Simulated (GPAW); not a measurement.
## Dielectric function and optical constants of HgS (Metacinnabar)

Aim: the dielectric function of HgS (Metacinnabar), and the optical constants that follow from it.

Program: GPAW 26.7.0. Level of theory: DFT, PBE, plane-wave PAW (GPAW data sets), scalar-relativistic, RPA, optical limit. Results are calculated unless marked as measured.

## (1) Starting point

The structure is cubic, space group F-43m (No. 216). Conventional cell: a = 5.852 Å, b = 5.852 Å, c = 5.852 Å, α = 90.00°, β = 90.00°, γ = 90.00°. Hg has 4 S at 2.53 Å nearest. S has 4 Hg at 2.53 Å nearest. Farther neighbours and most contacts between anions are not listed.

Coordinates:

```cif
data_structure
_symmetry_space_group_name_H-M 'F-43m'
_symmetry_Int_Tables_number 216
_cell_length_a 5.8517
_cell_length_b 5.8517
_cell_length_c 5.8517
_cell_angle_alpha 90.000
_cell_angle_beta 90.000
_cell_angle_gamma 90.000
_cell_volume 200.38
loop_
_atom_site_label
_atom_site_type_symbol
_atom_site_symmetry_multiplicity
_atom_site_Wyckoff_symbol
_atom_site_fract_x
_atom_site_fract_y
_atom_site_fract_z
_atom_site_occupancy
Hg1 Hg 4 a 0.00000 0.00000 0.00000 1
S1 S 4 c 0.25000 0.25000 0.25000 1
```

## (2) Ground state

First the ground state: is it a metal or has it a gap?

This step: DFT, PBE, plane-wave PAW (GPAW data sets), scalar-relativistic, ground state (GPAW 26.7.0).

Input file gs.py:

```python
from ase import Atoms
from ase.dft.bandgap import bandgap
from gpaw import GPAW, PW, FermiDirac

atoms = Atoms(['Hg', 'S'],
              cell=[[0.000000000000, 2.925850000000, 2.925850000000],
                    [2.925850000000, 0.000000000000, 2.925850000000],
                    [2.925850000000, 2.925850000000, 0.000000000000]],
              scaled_positions=[[0.000000000000, 0.000000000000, 0.000000000000],
                                [0.750000000000, 0.750000000000, 0.750000000000]],
              pbc=[True, True, True])
atoms.calc = GPAW(mode=PW(500), xc='PBE', kpts={'size': (7, 7, 7), 'gamma': True},
                  occupations=FermiDirac(0.05), maxiter=150, txt='gs.txt')
print('energy (eV)', atoms.get_potential_energy())
print('Fermi level (eV)', atoms.calc.get_fermi_level())
print('valence electrons', atoms.calc.get_number_of_electrons())
print('gap (eV)', bandgap(atoms.calc, output=None)[0])
print('direct gap (eV)', bandgap(atoms.calc, direct=True, output=None)[0])
atoms.calc.write('gs.gpw')
```

On the command line:

```
> OMP_NUM_THREADS=1 python gs.py
```

Numbers of over 12 decimals in the logs are rounded to 6 here.

Output:

```text
__  _  _
 | _ |_)|_||  |
 |__||  | ||/\| - 26.7.0

Versions:
  Python: 3.12.14
  ASE:    3.29.0
  Numpy:  2.5.5
  Scipy:  1.18.1
  Libxc:  7.0.0

Input parameters:
  mode=PW(ecut=500.0),
  kpts=MonkhorstPack(size=(7, 7, 7), gamma=True),
  maxiter=150,
  occupations=Occupations(name='fermi-dirac', width=0.05, fixmagmom=False),
  xc=XC(name='PBE')

Diagonalizing LCAO Hamiltonian
Converting LCAO to pw mode

                     S

       Hg

Atoms  # Å, Bohr magnetons
|   | symbol |        x |        y |        z |    initial magnetic moments |
| 0 |     Hg | 0.000000 | 0.000000 | 0.000000 | ( 0.0000,  0.0000,  0.0000) |
| 1 |      S | 4.388775 | 4.388775 | 4.388775 | ( 0.0000,  0.0000,  0.0000) |

Unit cell  # Å
| periodic |        x |        y |        z |  lengths |    angles |
|      yes | 0.000000 | 2.925850 | 2.925850 | 4.137777 | 60.000000 |
|      yes | 2.925850 | 0.000000 | 2.925850 | 4.137777 | 60.000000 |
|      yes | 2.925850 | 2.925850 | 0.000000 | 4.137777 | 60.000000 |

Number of symmetries: 24
Symmetry operations  # r_c * U_cc + t_c -> r_c
|    | kind |            matrix            |
|  0 |  E   |  1, 0, 0,  0, 1, 0,  0, 0, 1 |
|  1 |  σ   |  1, 0, 0,  0, 0, 1,  0, 1, 0 |
|  2 |  σ   |  1, 0,-1,  0, 1,-1,  0, 0,-1 |
|  3 |  C3  |  1, 0,-1,  0, 0,-1,  0, 1,-1 |
|  4 |  C3  |  1,-1, 0,  0,-1, 1,  0,-1, 0 |
|  5 |  σ   |  1,-1, 0,  0,-1, 0,  0,-1, 1 |
|  6 |  σ   |  0, 1, 0,  1, 0, 0,  0, 0, 1 |
|  7 |  C3  |  0, 1, 0,  0, 0, 1,  1, 0, 0 |
|  8 |  C2  |  0, 1,-1,  1, 0,-1,  0, 0,-1 |
|  9 |  S4  |  0, 1,-1,  0, 0,-1,  1, 0,-1 |
| 10 |  C3  |  0, 0, 1,  1, 0, 0,  0, 1, 0 |
| 11 |  σ   |  0, 0, 1,  0, 1, 0,  1, 0, 0 |
| 12 |  S4  |  0, 0,-1,  1, 0,-1,  0, 1,-1 |
| 13 |  C3  |  0, 0,-1,  0, 1,-1,  1, 0,-1 |
| 14 |  S4  |  0,-1, 1,  1,-1, 0,  0,-1, 0 |
| 15 |  C2  |  0,-1, 1,  0,-1, 0,  1,-1, 0 |
| 16 |  C3  |  0,-1, 0,  1,-1, 0,  0,-1, 1 |
| 17 |  S4  |  0,-1, 0,  0,-1, 1,  1,-1, 0 |
| 18 |  S4  | -1, 1, 0, -1, 0, 1, -1, 0, 0 |
| 19 |  C3  | -1, 1, 0, -1, 0, 0, -1, 0, 1 |
| 20 |  C3  | -1, 0, 1, -1, 1, 0, -1, 0, 0 |
| 21 |  S4  | -1, 0, 1, -1, 0, 0, -1, 1, 0 |
| 22 |  σ   | -1, 0, 0, -1, 1, 0, -1, 0, 1 |
| 23 |  C2  | -1, 0, 0, -1, 0, 1, -1, 1, 0 |

BZ-sampling:
  Number of BZ points: 343
  Number of IBZ points: 20

  Monkhorst-Pack size: [7, 7, 7]
  Monkhorst-Pack shift: [0, 0, 0]

K-points  # in reciprocal-cell coordinates
|     |                                coordinates |     weight |
|   0 | (  0.00000000,   0.00000000,   0.00000000) | 0.00291545 |
|   1 | (  0.14285714,   0.14285714,   0.00000000) | 0.01749271 |
|   2 | (  0.14285714,   0.14285714,   0.14285714) | 0.02332362 |
|   3 | (  0.28571429,   0.14285714,   0.14285714) | 0.03498542 |
|   4 | (  0.28571429,   0.28571429,   0.00000000) | 0.01749271 |
|   5 | (  0.28571429,   0.28571429,   0.14285714) | 0.06997085 |
|   6 | (  0.28571429,   0.28571429,   0.28571429) | 0.02332362 |
|   7 | (  0.42857143,  -0.28571429,  -0.28571429) | 0.03498542 |
|   8 | (  0.42857143,   0.28571429,  -0.42857143) | 0.13994169 |
|   9 | (  0.42857143,   0.28571429,  -0.28571429) | 0.06997085 |
| ... |                                            |            |
|  19 | (  0.42857143,   0.42857143,   0.42857143) | 0.02332362 |

Plane wave coefficients: 1299
Cutoff: 500.0 eV

Spin-components: 1 (collinear spins)
Bands:           16
Projectors:      11
Spin-degeneracy: 2
Datatype:        complex128

Parallelization:
  kpt:    1
  domain: 1
  band:   1

Density:
  Valence electrons: 24.0
  Components: 1
  Grid points: [24 24 24]
  Charge: 0.0  # |e|

Potential:
  Grid points: [24 24 24]

species:
  Hg:
    name:    Mercury
    id:
    Z:       80.0
    valence: 18
    core:    62
    charge:  0.0  # [|e|]
    compensation charges:
      type: gauss
      rc: 0.41  # [Å]
      lmax: 2
    cutoffs:
      filter: 2.17  # [Å]
      core: 2.06  # [Å]
    projectors
    | kind |    occ | energy [eV] | rcut [Å] |
    |   6s |  2.000 |      -6.783 |    1.307 |
    |   5p |  6.000 |     -66.572 |    1.291 |
    |   6p |  0.000 |      -1.056 |    1.291 |
    |   5d | 10.000 |      -9.891 |    1.302 |
    |    s |        |      20.429 |    1.307 |
    |    d |        |      17.320 |    1.302 |

    Using partial waves for Hg as LCAO basis

  S:
    name:    Sulfur
    id:
    Z:       16.0
    valence: 6
    core:    10
    charge:  0.0  # [|e|]
    compensation charges:
      type: gauss
      rc: 0.24  # [Å]
      lmax: 2
    cutoffs:
      filter: 1.77  # [Å]
      core: 1.66  # [Å]
    projectors
    | kind |    occ | energy [eV] | rcut [Å] |
    |   3s |  2.000 |     -17.254 |    0.974 |
    |   3p |  4.000 |      -7.008 |    0.979 |
    |    s |        |       9.957 |    0.974 |
    |    p |        |      20.203 |    0.979 |
    |    d |        |       0.000 |    0.900 |

    Using partial waves for S as LCAO basis

Reference energy: -544013.398625  # eV

eigensolver:
  PPCG
  Converge bands: occupied
  niter=2

density mixing:
  MSR1-Mixer
  Pratt-step length: 0.05
  Maximum mixing coefficient: 0.75
  Old densities: 10
  SVD Regularization: 0.005
  Good broyden scale: 1.0
  Trust region scale: 1.0
  Backstep threshold: 4.0
  History deletion threshold: 6.0
  Fourier metric: weight=20.0, sigma=0.015

occupation numbers:
  Fermi-Dirac:
    width: 0.0500  # eV

poisson solver:
  ecut: 4000.0  # eV

xc functional:
  name: PBE with 2 nearest neighbor stencil

convergence criteria:
- Maximum [total energy] change in last 3 cyles: 0.0005 eV / valence electron
- Maximum integral of absolute [dens]ity change: 0.0001 electrons / valence electron
- Maximum integral of absolute [eigenst]ate change: 4e-08 eV^2 / valence electron
maximum number of iterations: 150

SCF iterations
|iter     |      energy | eigst |  dens |
|iter:   1||   -5.621984 | -0.08 |       |
|iter:   2||   -5.538429 | -1.87 | -1.29 |
|iter:   3||   -5.285744 | -1.42 | -1.34 |
|iter:   4||   -5.297815 | -2.46 | -1.85 |
|iter:   5||   -5.304515 | -3.06 | -2.22 |
|iter:   6||   -5.305347c| -4.15 | -2.93 |
|iter:   7||   -5.305447c| -4.83 | -3.57 |
|iter:   8||   -5.305448c| -6.28 | -4.12c|
|iter:   9||   -5.305449c| -7.30 | -4.85c|
|iter:  10||   -5.305449c| -7.78c| -5.45c|

Converged in 10 steps
SCF loop duration: 9.716 s (0.972 s/step)
Energy contributions relative to reference atoms: (reference = -544013.398625)

Energy contributions:
  Kinetic:          33.544962
  Coulomb:         -27.921660
  Zero:             -2.139277
  External:          0.000000
  Xc:               -8.789089
  Entropy:          -0.000769
  Spinorbit:         0.000000
  ----------------------------
  Free energy:      -5.305833
  Extrapolated:     -5.305449

dipole moment: (-17.278249, -17.278249, -17.278249)  # |e|*Ang

Fermi level: 4.454
Eigenvalues  # (at kpt = [0.000, 0.000, 0.000])
| band index |      eig [eV] | occ [0-2] |
|          0 |       -58.388 |     2.000 |
|        ... |               |           |
|          5 |        -2.788 |     2.000 |
|          6 |        -2.788 |     2.000 |
|          7 |        -1.907 |     2.000 |
|          8 |        -1.907 |     2.000 |
|          9 |         4.062 |     1.999 |
|         10 |         4.408 |     1.426 |
|         11 |         4.408 |     1.426 |
|         12 |         4.408 |     1.426 |
|         13 |        10.424 |     0.000 |
|         14 |        10.424 |     0.000 |
|         15 |        10.424 |     0.000 |

No gap
No difference between direct/indirect transitions

--- standard output ---
energy (eV) -5.305449
Fermi level (eV) 4.454055
valence electrons 24.0
gap (eV) 0.0
direct gap (eV) 0.0
```

The job ended after 11 s (1 thread of Arm Neoverse V1, shared host; peak memory 0.15 GiB).

Read-outs, printed or worked out from the files:

* energy: -5.305 eV
* Fermi energy: 4.454 eV
* electrons: 24

There are states at the Fermi level within the smearing, so the occupations stay smeared and the carriers get a Drude term.

## (3) Bands for the response

At the fixed density, many empty bands are solved on the mesh of the response, since the spectrum sums over them.

This step: DFT, PBE, plane-wave PAW (GPAW data sets), scalar-relativistic, bands at fixed density (GPAW 26.7.0).

Input file nscf.py:

```python
from ase.dft.bandgap import bandgap
from gpaw import GPAW, FermiDirac

calc = GPAW('gs.gpw').fixed_density(kpts={'size': (10, 10, 10), 'gamma': True}, nbands=43, convergence={'bands': 37},
                                    occupations=FermiDirac(0.05), txt='nscf.txt')
print('gap (eV)', bandgap(calc, output=None)[0])
print('direct gap (eV)', bandgap(calc, direct=True, output=None)[0])
print('top band over the Fermi level (eV)', min(calc.get_eigenvalues(kpt=k)[36] for k in range(len(calc.get_ibz_k_points()))) - calc.get_fermi_level())
calc.write('full.gpw', mode='all')
```

On the command line:

```
> OMP_NUM_THREADS=1 python nscf.py
```

Output:

```text
Diagonalizing LCAO Hamiltonian
Converting LCAO to pw mode
convergence criteria:
- Maximum integral of absolute [eigenst]ate change: 4e-08 eV^2 / valence electron
maximum number of iterations: 150

SCF iterations
|iter     |      energy | eigst |  dens |
|iter:   1||             | +3.45 |       |
|iter:   2||             | +1.98 |       |
|iter:   3||             | +0.98 |       |
|iter:   4||             | -0.03 |       |
|iter:   5||             | -0.91 |       |
|iter:   6||             | -1.74 |       |
|iter:   7||             | -2.56 |       |
|iter:   8||             | -3.34 |       |
|iter:   9||             | -4.10 |       |
|iter:  10||             | -4.89 |       |
|iter:  11||             | -5.65 |       |
|iter:  12||             | -6.48 |       |
|iter:  13||             | -7.17 |       |
|iter:  14||             | -7.82c|       |
SCF steps: 14
  __  _  _
 | _ |_)|_||  |
 |__||  | ||/\| - 26.7.0

Versions:
  Python: 3.12.14
  ASE:    3.29.0
  Numpy:  2.5.5
  Scipy:  1.18.1
  Libxc:  7.0.0

Input parameters:
  mode=PW(ecut=500.0),
  convergence={'bands': 37},
  gpts=array([24, 24, 24]),
  kpts=MonkhorstPack(size=(10, 10, 10), gamma=True),
  maxiter=150,
  nbands=43,
  occupations=Occupations(name='fermi-dirac', width=0.05, fixmagmom=False),
  parallel={},
  xc=XC(name='PBE')

--- standard output ---
gap (eV) 0.0
direct gap (eV) 0.0
top band over the Fermi level (eV) 30.484046
```

It took 79 s on 1 thread; peak memory 0.2 GiB.

(Continued in part 2 of 2.)

[Machine, clock and banner lines and Python warnings are left out of the logs.]

[Logs are printed without paths, hosts, clocks, repeated set-up lines and the standing remarks that a program may print on its own settings, such as how far it seeks lower states.]

[Hosts, paths, dates, database ids (printed as entryN), source tags and the programs' standing remarks are cut or masked in the printed files.]
